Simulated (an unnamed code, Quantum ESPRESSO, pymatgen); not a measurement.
# How much do settings and programs move the PBE cell of SiO2 (Stishovite)?, part 2 of 2

A determination of SiO2 (Stishovite) (doi:10.1007/BF00308155, 1986; from the Crystallography Open Database) has the symmetry P4_2/mnm by its coordinates and, in the standard setting, a = 4.1811 Å, c = 2.6665 Å, at 300.15 K. Of 5 other database entries left by a screen for date, conditions and known doubts (one for each paper, copies merged, outliers from papers on other subjects dropped), 5 agree within 0.3 % on the edges; their volumes differ by -0.2 to 0.0 %. The database also has entries of this formula in P3_221, C2/c and P4_12_12, which weren't examined. The calculations give a static lattice, without the thermal and zero-point expansion that the measured cell holds, so a cell somewhat smaller than measured can be the better one. Before PBE is judged against this, how far do numerical settings and the program move its result?

Plane-wave DFT relaxations.

So far. Step 4 (PBE, cutoff 600 eV): PBE, cutoff 600 eV: volume error +3.5 %, against +3.5 % for PBE; the edges move by 0.01 % at most. Step 5 (PBE, k-mesh 9×9×13): PBE, k-mesh 9×9×13: volume error +3.5 %, against +3.5 % for PBE; the edges move by 0.00 % at most.

## 6. PBE, norm-conserving

Level of this step: DFT, PBE, plane waves, norm-conserving default files, scalar-relativistic, no spin, cell and ions relaxed at zero pressure, no thermal or zero-point expansion (unnamed code).

Norm-conserving potentials replace PAW as a check on the core treatment; they need a much higher cutoff.

input.yaml reads:

```yaml
crystal:
  lattice:
    - [4.1811, 0.0, 0.0]
    - [0.0, 4.1811, 0.0]
    - [0.0, 0.0, 2.6665]
  atoms:
    - { symbol: Si, position: [0.0, 0.0, 0.0] }
    - { symbol: Si, position: [0.5, 0.5, 0.5] }
    - { symbol: O, position: [0.3058, 0.3058, 0.0] }
    - { symbol: O, position: [0.1942, 0.8058, 0.5] }
    - { symbol: O, position: [0.6942, 0.6942, 0.0] }
    - { symbol: O, position: [0.8058, 0.1942, 0.5] }
kpoints:
  mp_grid: { grid: [7, 7, 10] }
scf:
  occupations: { method: fermi_dirac, width: 0.05 }
hamiltonian:
  xc: pbe
  pseudopotentials: { kind: nc }
relax:
  f_tol: 0.01
  max_steps: 60
  cell: { stress_tol: 0.02 }
output:
  forces: true
  stress: true
```

On the command line:

```bash
$ dft run input.yaml --threads 4 --pin off --max-ram 10240MiB --backend cpu --events-out ev --progress --plain --runs-dir out
```

Numbers of over 12 decimals in the logs are rounded to 6 here.

Log:

```text
[...]
Crystal: 6 atoms, lattice volume = 46.615 Å³
Basis set: ecut = 1240 eV, 4591 PW (Γ), exchange–correlation on 100×100×64 points (8 copies of the dense FFT grid, shifted against one another)
Bands: 22, of which v1, the nominal top of the filled ones, is band 16 counted from 1 (15 counted from 0)
Symmetry: 16 space group operations
[...]
k-points: 60 of 490
[...]
cell:  # Å, volume = 48.2714 Å³
    - [4.234387, 0, 0.0]
    - [0, 4.234387, 0.0]
    - [0.0, 0.0, 2.692208]
  atoms:
    - { symbol: Si, position: [0, 0, 0.0] }
    - { symbol: Si, position: [0.5, 0.5, 0.5] }
    - { symbol: O, position: [0.306867, 0.306867, 0.0] }
    - { symbol: O, position: [0.193133, 0.806867, 0.5] }
    - { symbol: O, position: [0.693133, 0.693133, 0.0] }
    - { symbol: O, position: [0.806867, 0.193133, 0.5] }
[key lines of the parts left out:]
SCF converged after 5 iterations
Free energy (F): -2092.885340 eV
Fermi energy:    12.531597 eV
P = ⅓ Tr σ = 0.0030 GPa (0.030 kbar)
```

Elapsed: 19 s, on 4 threads of Arm Neoverse V2, shared host; peak memory 0.57 GiB; 74 s of CPU time.

Conventional cell: a = 4.2344 Å (+1.27 %), c = 2.6922 Å (+0.96 %); volume 8.045 Å³ an atom.

PBE, norm-conserving: volume error +3.6 %, against +3.5 % for PBE; the edges move by 0.08 % at most.

## 7. PBE (QE, GBRV)

PBE is run once more in Quantum ESPRESSO, as an independent check.

pw.in reads:

```
&control
  calculation = 'vc-relax'
  pseudo_dir = './'
  outdir = './tmp'
  disk_io = 'none'
  tstress = .true.
  tprnfor = .true.
  forc_conv_thr = 3.89e-04
  etot_conv_thr = 1.0e-4
  nstep = 60
/
&system
  ibrav = 0
  nat = 6
  ntyp = 2
  ecutwfc = 40
  ecutrho = 240
  occupations = 'smearing'
  smearing = 'fd'
  degauss = 0.00367
/
&electrons
  conv_thr = 3.0e-08
  mixing_beta = 0.4
  electron_maxstep = 120
/
&ions
/
&cell
  press_conv_thr = 0.15
/
ATOMIC_SPECIES
  Si 28.085 si_pbe_v1.uspp.F.UPF
  O 15.999 o_pbe_v1.2.uspp.F.UPF
CELL_PARAMETERS angstrom
  4.18110000 0.00000000 0.00000000
  0.00000000 4.18110000 0.00000000
  0.00000000 0.00000000 2.66650000
ATOMIC_POSITIONS crystal
  Si 0.00000000 0.00000000 0.00000000
  Si 0.50000000 0.50000000 0.50000000
  O 0.30580000 0.30580000 0.00000000
  O 0.19420000 0.80580000 0.50000000
  O 0.69420000 0.69420000 0.00000000
  O 0.80580000 0.19420000 0.50000000
K_POINTS automatic
  7 7 10 0 0 0
```

On the command line:

```bash
$ OMP_NUM_THREADS=1 mpirun -n 4 pw.x -nk 4 -in pw.in > pw.x.log
```

Log:

```text
Program PWSCF v.7.5 starts

     This program is part of the open-source Quantum ESPRESSO suite
     for quantum simulation of materials; please cite
         "P. Giannozzi et al., J. Phys.:Condens. Matter 21 395502 (2009);
         "P. Giannozzi et al., J. Phys.:Condens. Matter 29 465901 (2017);
         "P. Giannozzi et al., J. Chem. Phys. 152 154105 (2020);
          URL
     in publications or presentations arising from this work. More details at

[...]
0.00000000   0.00000693   0.00000000            0.00        1.02        0.00
   0.00000000   0.00000000   0.00000501            0.00        0.00        0.74

     Message from routine punch:
     Nothing written, as per user request (disk_io='none')

     [... timings left out ...]
=------------------------------------------------------------------------------=
   JOB DONE.
=------------------------------------------------------------------------------=
[key lines of the parts left out:]
!    total energy              =    -148.95485275 Ry
the Fermi energy is    13.9350 ev
convergence has been achieved in  10 iterations
```

Conventional cell: a = 4.2374 Å (+1.35 %), c = 2.6909 Å (+0.91 %); volume 8.052 Å³ an atom.

PBE (QE, GBRV): volume error +3.6 %, against +3.5 % for PBE; the edges move by 0.04 % at most.

## 8. Side by side

| run | Δa (%) | Δc (%) | c/a | ΔV (%) | largest atom shift from the start (Å) | wall time |
| --- | --- | --- | --- | --- | --- | --- |
| PBE | +1.31 | +0.88 | 0.6351 | +3.5 | 0.007 | 6.4 s |
| PBE, k-mesh 4×4×5 | +1.29 | +0.90 | 0.6353 | +3.5 | 0.007 | 2.6 s |
| PBE, cutoff 600 eV | +1.31 | +0.87 | 0.6350 | +3.5 | 0.007 | 6.6 s |
| PBE, k-mesh 9×9×13 | +1.31 | +0.88 | 0.6351 | +3.5 | 0.007 | 9.1 s |
| PBE, norm-conserving | +1.27 | +0.96 | 0.6358 | +3.6 | 0.006 | 19 s |
| PBE (QE, GBRV) | +1.35 | +0.91 | 0.6350 | +3.6 | 0.007 | – |

The measured c/a is 0.6378. Shifts are changes of fractional coordinates times the final cell. The unnamed code times are on 4 threads of Arm Neoverse V2, shared host.

## 9. What came out

```json
{"measured volume": "7.769 Å³ an atom", "PBE, base settings": "8.043 Å³ an atom (+3.5 %)", "range over the runs of the table": "+3.5 to +3.6 %"}
```

What this shows: Among the runs of the table, settings and programs move the PBE volume by 0.1 points at most (PBE (QE, GBRV)) and single edges by 0.09 %, against a volume error of +3.5 % in the base run. A denser mesh and a higher cutoff move no edge by more than 0.01 %. Across programs and their potentials the volume differs by +0.1 points (PBE (QE, GBRV)); their own cutoffs and meshes weren't tested, so this compares set-ups and not programs. Thermal and zero-point motion add to the measured volume, from a few tenths of a percent in stiff or open networks to a few percent in soft salts, soft metals and crystals of the lightest elements. A static lattice lacks it, so the fair target lies below the measured volume, by an amount that wasn't calculated. The other entries differ from the reference by up to 0.2 % in volume. The series held 18 more runs that this account leaves out, of which 6 used unsound settings on purpose. Their results may lie outside the ranges given here.

[Logs are printed without paths, hosts, clocks, repeated set-up lines and the standing remarks that a program may print on its own settings, such as how far it seeks lower states.]

[Hosts, paths, dates, database ids (printed as entryN), source tags and the programs' standing remarks are cut or masked in the printed files.]

[Quantum ESPRESSO's closing line is left out.]
